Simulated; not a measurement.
```
LuN (Fm-3m): from the cell to its phonons
1.0
     0.00000    2.35087    2.35087
     2.35087    0.00000    2.35087
     2.35087    2.35087    0.00000
Lu N
1 1
Direct
  0.00000 0.00000 0.00000
  0.50000 0.50000 0.50000
# method: DFT PBEsol, scalar-relativistic, plane waves, PAW; PAW set soft_1
# program: unnamed code
# settings of one run: cutoff 420 eV, 16×16×16 k-mesh, 4×4×4 q-mesh, Methfessel-Paxton occupations, smearing width 0.2 eV, PAW set soft 1
# cost: 3 runs, 9.8 min in all on 4 threads of Arm Neoverse V2, shared host (the runs of this entry)
# notes: The program’s warnings: eigensolver not converged. With no gap, or one that is small against the smearing, the frequencies hang on the k mesh and the smearing, most of all near Kohn anomalies. Spin-orbit coupling is left out, which can matter for the heavy elements here. The PAW files were made for PBE and serve the other functionals too. A phonon run warned that its eigensolver left some bands unconverged in a pass. These are harmonic frequencies at zero temperature: anharmonic shifts, linewidths and thermal expansion are left out.
# space group (within 0.01 Å): Fm-3m
# volume per atom: 13.0 Å³
# electronic character: no gap on this mesh
# highest optical mode at the zone centre (no LO-TO term): 235 cm⁻¹
# lowest optical zone-centre mode: 235 cm⁻¹
# lowest mode on the q mesh (acoustic modes at Γ apart): 82.2 cm⁻¹
# highest frequency on the path or at a solved wavevector: 601 cm⁻¹
# zero-point energy per atom: 54.1 meV
# heat capacity at 300 K: 20.7 J/(mol atoms K)
# vibrational entropy at 300 K: 23.7 J/(mol atoms K)
# Debye temperature (second moment): 620 K
# imaginary modes on the 4×4×4 q mesh: none
```

[Logs are printed without paths, hosts, clocks, repeated set-up lines and the standing remarks that a program may print on its own settings, such as how far it seeks lower states.]

[Hosts, paths, dates, database ids (printed as entryN), source tags and the programs' standing remarks are cut or masked in the printed files.]
